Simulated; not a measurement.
# A failed many-body run on SnPHO3 (Cc)

A first try at the G0W0 gap of SnPHO3 (Cc), what the program said, and an input that works.

Method: G0W0 on PBE, plane waves, PAW; PAW set soft_1.

## Step 1: Starting point

Symmetry: Cc, No. 9, monoclinic system. The conventional cell has a = 7.076 Å, b = 12.347 Å, c = 4.682 Å, α = 90.00°, β = 120.93°, γ = 90.00°. Nearest to Sn lie 3 O at 2.17 to 2.24 Å. H has 1 P at 1.41 Å nearest. P has 1 H at 1.41 Å and 3 O at 1.54 to 1.55 Å nearest. O has 1 P at 1.54 Å and 1 Sn at 2.24 Å nearest. Nearest to O lie 1 P at 1.54 Å and 1 Sn at 2.17 Å. Nearest to O lie 1 P at 1.55 Å and 1 Sn at 2.19 Å. Farther neighbours and most contacts between anions are not listed.

Geometry: measured cell, ions relaxed with PBE. The runs that relaxed it are not among those shown.

## Step 2: First try

Contents of input.yaml:

```yaml
crystal:
  lattice:
    - [3.53785, -6.1734, 0.0]
    - [3.53785, 6.1734, 0.0]
    - [-2.4064519505, 0.0, 4.0161146174]
  atoms:
    - { symbol: Sn, position: [0.0346348397, 0.7576168482, 0.9413116492] }
    - { symbol: Sn, position: [0.7576168482, 0.0346348397, 0.4413116492] }
    - { symbol: H, position: [0.4125363365, 0.3019608886, 0.896928282] }
    - { symbol: H, position: [0.3019608886, 0.4125363365, 0.396928282] }
    - { symbol: P, position: [0.6386177545, 0.3656956079, 0.108934328] }
    - { symbol: P, position: [0.3656956079, 0.6386177545, 0.608934328] }
    - { symbol: O, position: [0.762687513, 0.6070401173, 0.4190579079] }
    - { symbol: O, position: [0.6070401173, 0.762687513, 0.9190579079] }
    - { symbol: O, position: [0.5656347291, 0.1431609431, 0.173991049] }
    - { symbol: O, position: [0.1431609431, 0.5656347291, 0.673991049] }
    - { symbol: O, position: [0.7922713772, 0.3988630448, 0.916646784] }
    - { symbol: O, position: [0.3988630448, 0.7922713772, 0.416646784] }
kpoints:
  mp_grid: { grid: [1, 1, 1] }
hamiltonian:
  xc: pbe
  pseudopotentials: { kind: paw, paw: { folder: soft_1 } }
scf:
  occupations: { method: fixed }
gw:
  n_empty_bands: 185
  ecut_chi: 60
  qp_bands: [v4, c4]
  qp_kpoints: band_edges
  screening: { model: contour_deformation }
```

On the command line:

```bash
dft run input.yaml --threads 2 --pin off --max-ram 92160MiB --backend cuda --events-out ev --progress --plain --runs-dir out --devices 1 --max-vram 13GiB
```

Numbers of over 12 decimals in the logs are rounded to 6 here.

Log:

```text
GPUs: using 1 of 1 available (devices: 1).
Engine: dft, x86_64-unknown-linux-gnu
Pseudopotentials: kind: paw
Pseudopotential: Sn, paw, valence charge 14, recommended cutoff 420 eV (normal), soft_1/Sn.paw
Pseudopotential: H, paw, valence charge 1, recommended cutoff 420 eV (normal), soft_1/H.paw
Pseudopotential: P, paw, valence charge 5, recommended cutoff 420 eV (normal), soft_1/P.paw
Pseudopotential: O, paw, valence charge 6, recommended cutoff 420 eV (normal), soft_1/O.paw
Functional definition: PBE
  parameter kappa = 0.804
  parameter beta = 0.066725
  exchange = pbe_x(kappa = kappa, mu = beta*pi^2/3)
  correlation = pbe_c(beta = beta)
device memory: the entry about to start is reckoned to put 1.0 GiB on a device that reports 41.2 GiB free (of which the cap on the GPU budget leaves the run 13.0 GiB)
GPU FFT provider: cuFFT
GPU libraries: cuBLAS 13.8.2, cuFFT 12.4.0, cuSOLVER 12.3.4
Crystal: 12 atoms, lattice volume = 175.428 Å³
Basis set: ecut = 420 eV, 3423 PW (Γ)
Bands: 50, of which v1, the nominal top of the filled ones, is band 38 counted from 1 (37 counted from 0)
Symmetry: 2 space group operations
Space group: Cc (ITA 9), of the structure as read, at distance tolerance 5.6e-5 Å
k-points: 1
Non-local potential: Sn, projectors of the file, l = 0: 2, l = 1: 2, l = 2: 2, l = 3: 1
Non-local potential: H, projectors of the file, l = 0: 2, l = 1: 1
Non-local potential: P, projectors of the file, l = 0: 2, l = 1: 2, l = 2: 1
Non-local potential: O, projectors of the file, l = 0: 2, l = 1: 2, l = 2: 1
PAW form: soft (Blöchl's): semilocal exchange-correlation on the pseudo side does not see the compensation charge
PAW one-centre angular grid: Sn, 590 points (default); XC on 64 Gauss nodes
PAW one-centre angular grid: H, 110 points (default); XC on 64 Gauss nodes
PAW one-centre angular grid: P, 110 points (default); XC on 64 Gauss nodes
PAW one-centre angular grid: O, 110 points (default); XC on 64 Gauss nodes
Initial density: superposition of atomic densities (chi_scale 0.1, normalization cell, long waves kept (reshape's long-wave potential 0.29 eV rms))
Initial wavefunctions: pseudopotential atomic-orbital guess
GPU buffer pool allocated for 73728 grid points (all kernels)
GPU transforms: local potential and band sums: pruned to the plane-wave sphere, on 45×45×30
Functional: x = pbe(κ = 0.804, μ = 0.219515), c = pbe(β = 0.066725)
SCF iter   1: F=—  HF=-17002.363917 eV  |F-HF|=—  |Δ(HF+E_count)|=         —  Δρ=7.86e-2  dr2=9.57e0  ethr=3.10e-3  ⟨swp⟩=5.0  Hψ=196  notcnv=0  defer=7
preconditioner: auto → Resta (q_TF=auto, 2.373 Å⁻¹)  ε∞=2.8  [insulator: Δε(μ)=4.141 eV  Ē_g=18.004 eV  n_scr=42 (ndim 8)  ℏωp=24.4 eV  f_vac=0.044  ε∞_Penn≈2.8]
SCF iter   2: F=—  HF=-16999.950608 eV  |F-HF|=—  |Δ(HF+E_count)|=    2.41e0  Δρ=3.65e-2  dr2=1.71e0  ethr=3.10e-3  ⟨swp⟩=3.0  Hψ=106  notcnv=0  defer=8
SCF iter   3: F=—  HF=-16999.607053 eV  |F-HF|=—  |Δ(HF+E_count)|=   3.44e-1  Δρ=1.46e-2  dr2=3.49e-1  ethr=2.25e-3  ⟨swp⟩=4.0  Hψ=106  notcnv=0  defer=10
SCF iter   4: F=—  HF=-16999.549643 eV  |F-HF|=—  |Δ(HF+E_count)|=   5.74e-2  Δρ=3.53e-3  dr2=1.84e-2  ethr=4.59e-4  ⟨swp⟩=2.0  Hψ=78  notcnv=0  defer=10
SCF iter   5: F=—  HF=-16999.557307 eV  |F-HF|=—  |Δ(HF+E_count)|=   7.66e-3  Δρ=9.53e-4  dr2=1.58e-3  ethr=2.42e-5  ⟨swp⟩=3.0  Hψ=70  notcnv=0  defer=10
SCF iter   6: F=—  HF=-16999.559273 eV  |F-HF|=—  |Δ(HF+E_count)|=   1.97e-3  Δρ=8.30e-4  dr2=1.03e-3  ethr=2.07e-6  ⟨swp⟩=2.0  Hψ=86  notcnv=0  defer=10
SCF iter   7: F=—  HF=-16999.559241 eV  |F-HF|=—  |Δ(HF+E_count)|=   3.28e-5  Δρ=1.98e-4  dr2=6.01e-5  ethr=1.35e-6  ⟨swp⟩=2.0  Hψ=76  notcnv=0  defer=7
SCF iter   8: F=—  HF=-16999.559297 eV  |F-HF|=—  |Δ(HF+E_count)|=   5.60e-5  Δρ=4.32e-5  dr2=3.39e-6  ethr=7.91e-8  ⟨swp⟩=3.0  Hψ=73  notcnv=0  defer=8
SCF iter   9: F=—  HF=-16999.559304 eV  |F-HF|=—  |Δ(HF+E_count)|=   7.76e-6  Δρ=3.80e-5  dr2=2.06e-6  ethr=4.46e-9  ⟨swp⟩=2.0  Hψ=81  notcnv=0  defer=10
SCF iter  10: F=-16999.559304 eV  HF=-16999.559304 eV  |F-HF|=8.87e-8  |Δ(HF+E_count)|=   1.03e-7  Δρ=6.49e-6  dr2=7.33e-8  ethr=1.32e-10  ⟨swp⟩=15.0  Hψ=289  notcnv=0
SCF 1 converged in 10 iterations: F = -16999.559304 eV  dr2 = 7.33e-8
[...]
device memory: the entry about to start is reckoned to put 1.2 GiB on a device that reports 41.2 GiB free (of which the cap on the GPU budget leaves the run 13.0 GiB)
NSCF: frozen V_eff on 1 k-points
[...]
device memory: the entry about to start is reckoned to put 1.4 GiB on a device that reports 41.2 GiB free (of which the cap on the GPU budget leaves the run 13.0 GiB)
NSCF: frozen V_eff on 1 k-points
G₀W₀ screening: q 1/1
G₀W₀ self-energy: k 1/1
device memory: the entry about to start is reckoned to put 0.8 GiB on a device that reports 41.1 GiB free (of which the cap on the GPU budget leaves the run 13.0 GiB)
NSCF: frozen V_eff on 1 k-points
device memory: the entry about to start is reckoned to put 0.8 GiB on a device that reports 41.1 GiB free (of which the cap on the GPU budget leaves the run 13.0 GiB)
NSCF: frozen V_eff on 1 k-points
device memory: the entry about to start is reckoned to put 0.8 GiB on a device that reports 41.1 GiB free (of which the cap on the GPU budget leaves the run 13.0 GiB)
NSCF: frozen V_eff on 1 k-points
device memory: the entry about to start is reckoned to put 0.8 GiB on a device that reports 41.1 GiB free (of which the cap on the GPU budget leaves the run 13.0 GiB)
NSCF: frozen V_eff on 1 k-points
device memory: the entry about to start is reckoned to put 0.9 GiB on a device that reports 41.1 GiB free (of which the cap on the GPU budget leaves the run 13.0 GiB)
NSCF: frozen V_eff on 1 k-points
device memory: the entry about to start is reckoned to put 0.9 GiB on a device that reports 41.1 GiB free (of which the cap on the GPU budget leaves the run 13.0 GiB)
NSCF: frozen V_eff on 1 k-points
device memory: the entry about to start is reckoned to put 0.9 GiB on a device that reports 41.1 GiB free (of which the cap on the GPU budget leaves the run 13.0 GiB)
NSCF: frozen V_eff on 1 k-points
device memory: the entry about to start is reckoned to put 0.9 GiB on a device that reports 41.1 GiB free (of which the cap on the GPU budget leaves the run 13.0 GiB)
NSCF: frozen V_eff on 1 k-points
device memory: the entry about to start is reckoned to put 0.8 GiB on a device that reports 41.1 GiB free (of which the cap on the GPU budget leaves the run 13.0 GiB)
NSCF: frozen V_eff on 1 k-points
SCF converged after 10 iterations
Free energy (F): -16999.559304 eV
Harris-Foulkes:  -16999.559304 eV  (|F-HF|=8.87e-8)
Internal energy: -16999.559304 eV  (E = F + TS)
E sigma→0 (E₀):  -16999.559304 eV
Fermi energy:    4.554418 eV
--- Per-component energies (eV) ---
  E_band       = -462.971800
  E_kinetic    = 1533.851658
  E_local      = -6097.495224  (includes V_loc(G=0)·N_el)
  E_nonlocal   = 665.484116
  E_hartree    = 2607.664413
  E_xc         = -849.175956
  E_vxc        = -858.390233  (∫ρ·V_xc dr)
  E_paw        = -10831.498188  (= ΣΔE_a)
  E_vpaw       = -921.750955  (= ΣTr[D̂ρ^β])
  E_aug_tail   = 0.003051  (compensation charges beyond the density's cutoff)
  E_ewald      = -4028.393175
  E_smearing   = -0.000000  (= −TS)
  E_closure    = 0.000000  (closes the sum)
  Σ components = -16999.559304   (vs F -16999.559304, Δ=0.00e0)
--- Band table (eV) ---
  k-point 0: bands = [... 34 lower, 2.8430, 2.9435, 3.7663, 4.5544, 8.3354, 9.5800, 9.6434, 9.8573, ... 8 higher]
--- G₀W₀: contour deformation, 5 samples at zero and on the imaginary axis and 1 off it, 1 q-point, 185 empty bands' worth ---
  eigenvalues of the whole cell's RPA ε∞ on this k-mesh (on a slab, of 1 + 4πα/V) = 3.2107, 3.6041, 4.1161; static W/v taken at q = 0 is 0.279195
  gw.qp_kpoints: band_edges: 1 of 1 stored k-point solved, in 1 pass; an edge of the gap read off the rows below is read off those points alone
    ik  band        ε_KS         Σx   Σc(E_QP)       V_xc       Z   E_QP_lin       E_QP  E_QP is
     0    35      2.8430   -24.8286     4.7756   -19.2248  0.7553     2.0021     2.0148  root
     0    36      2.9435   -25.7728     5.2121   -19.6975  0.7470     2.0657     2.0803  root
     0    37      3.7663   -22.7798     3.9189   -17.9975  0.7677     2.8902     2.9030  root
     0    38      4.5544   -21.3478     3.0521   -17.5659  0.7754     3.8164     3.8247  root
     0    39      8.3354    -7.1810    -3.9362   -11.9089  0.8009     9.1369     9.1271  root
     0    40      9.5800    -9.0305    -3.8725   -13.9673  0.7909    10.6633    10.6443  root
     0    41      9.6434    -6.4983    -4.2269   -11.6439  0.7957    10.5766    10.5621  root
     0    42      9.8573    -8.2838    -3.9776   -13.3138  0.7910    10.9287    10.9096  root
```

Wall time 6.4 s (1 × NVIDIA H100 80GB HBM3 (shared by 6 runs) with 2 threads of AMD EPYC 7R13 (Zen 3), shared host); peak memory 1.1 GiB.

Q: What is the fault?

The run ended normally, though the input holds a fault or crude settings.

The fault: one k-point. One point can't sample the density or the screening of a small cell, and the band edges may lie elsewhere in the zone.

It printed a gap of 5.30 eV, which is an artefact of the settings.

## Step 3: A better input

Now the one-shot GW correction: screening in the RPA, then the self-energy of the levels asked for. This step takes PAW set soft_1 files.

input.yaml, as its differences from that of step 2:

```diff
@@ -19,3 +19,3 @@
 kpoints:
-  mp_grid: { grid: [1, 1, 1] }
+  mp_grid: { grid: [2, 2, 4] }
 hamiltonian:
@@ -26,4 +26,4 @@
 gw:
-  n_empty_bands: 185
-  ecut_chi: 60
+  n_empty_bands: 140
+  ecut_chi: 50
   qp_bands: [v4, c4]
```

Log:

```text
GPUs: using 1 of 1 available (devices: 1).
[...]
GPU FFT provider: cuFFT
GPU libraries: cuBLAS 13.8.2, cuFFT 12.4.0, cuSOLVER 12.3.4
Crystal: 12 atoms, lattice volume = 175.428 Å³
Basis set: ecut = 420 eV, 3423 PW (Γ)
Bands: 50, of which v1, the nominal top of the filled ones, is band 38 counted from 1 (37 counted from 0)
Symmetry: 2 space group operations
[...]
k-points: 9 of 16 (time reversal used)
[...]
GPU buffer pool allocated for 73728 grid points (all kernels)
[...]
SCF iter   1: F=—  HF=-17002.346185 eV  |F-HF|=—  |Δ(HF+E_count)|=         —  Δρ=7.79e-2  dr2=9.51e0  ethr=3.10e-3  ⟨swp⟩=5.0  Hψ=1792  notcnv=0  defer=78
[...]
SCF iter  11: F=-16999.564067 eV  HF=-16999.564067 eV  |F-HF|=4.89e-9  |Δ(HF+E_count)|=   1.71e-8  Δρ=1.84e-6  dr2=6.44e-9  ethr=1.32e-10  ⟨swp⟩=1.8  Hψ=1068  notcnv=0
SCF 1 converged in 11 iterations: F = -16999.564067 eV  dr2 = 6.44e-9
[...]
0    35      2.7989   -24.4958     4.5078   -19.1733  0.7683     1.9735     1.9843  root
     0    36      2.8935   -25.5053     4.9055   -19.7891  0.7588     2.0714     2.0828  root
     0    37      3.7145   -21.8878     3.2803   -17.8594  0.7857     2.9589     2.9664  root
     0    38      4.5514   -20.5090     2.3830   -17.5610  0.7963     3.9831     3.9865  root
     0    39      8.3251    -7.6778    -3.3119   -11.9599  0.8242     9.3059     9.2953  root
     0    40      9.5656    -9.4009    -3.3625   -13.9841  0.8100    10.8063    10.7862  root
     0    41      9.6377    -7.0314    -3.5588   -11.6809  0.8164    10.7449    10.7284  root
     0    42      9.8452    -8.6485    -3.4682   -13.3347  0.8095    11.0844    11.0631  root
[...]
8    39      8.2024    -7.5587    -3.1146   -11.5546  0.8233     9.0922     9.0837  root
     8    40      8.2024    -7.5587    -3.1146   -11.5546  0.8233     9.0922     9.0837  root
     8    41      9.5552    -8.3409    -3.4719   -12.9724  0.8149    10.7329    10.7148  root
     8    42      9.5552    -8.3409    -3.4719   -12.9724  0.8149    10.7329    10.7148  root
[key lines of the parts left out:]
SCF converged after 11 iterations
Free energy (F): -16999.564067 eV
Fermi energy:    4.551416 eV
```

Run time: 9.8 s. Hardware: 1 × NVIDIA H100 80GB HBM3 (shared by 6 runs) with 2 threads; peak memory 1.2 GiB.

This step gave:

| Property | Result |
| --- | --- |
| bands summed | 178 |
| RPA ε∞ on this mesh (eigenvalues) | 3.308, 3.436, 3.480 |
| plane waves in the screening matrix | 137 |
| q-points in the mesh | 16 |
| G0W0 gap on the mesh | 5.062 eV |
| k of the valence top | 0, 0, 0 |
| k of the conduction bottom | 0, 0, -0.5 |
| starting gap on the mesh | 3.596 eV |
| Z at the valence top | 0.7963 |
| Z at the conduction bottom | 0.8221 |
| least direct G0W0 gap on the computed points | 5.309 eV |

The gap on the mesh goes from 3.60 eV to 5.06 eV, a correction of +1.47 eV. Between the two edge states, bare exchange in place of the xc potential would open the gap by 6.96 eV, and correlation takes back 5.49 eV.

## Step 4: Summary of results

| Property | Result |
| --- | --- |
| first try | converged after 6.4 s |
| better run | G0W0 gap on the mesh 5.06 eV (2×2×4 mesh, 140 empty bands, screening to 50 eV, PAW set soft_1 files) |

What this shows: The second run differs in: mesh, empty bands and screening cutoff (eV). Bands and cutoff are finite, so the gap is not at the basis limit. The miss can reach some tenths of an eV and take either sign; the mesh is an error of its own. The 2×2×4 mesh is coarse for this cell (its supercell is 14 Å along the shortest edge). The RPA ε∞ on it, from the PBE start, is 3.31, 3.44 and 3.48; such meshes misread the long-range screening, most where the gap is narrow. The many-body steps are scalar-relativistic: spin-orbit coupling is not in them.

[Paths, hosts, dates, memory and timing lines, banners, echoed tables and standing remarks are left out of the program output.]

[Logs are printed without paths, hosts, clocks, repeated set-up lines and the standing remarks that a program may print on its own settings, such as how far it seeks lower states.]

[Runs of the session that timed out or met a known fault of the program may be left out.]

[Cells called generated may have been cut or substituted from an entry of the Crystallography Open Database or the Materials Project.]

[Hosts, paths, dates, database ids (printed as entryN), source tags and the programs' standing remarks are cut or masked in the printed files.]
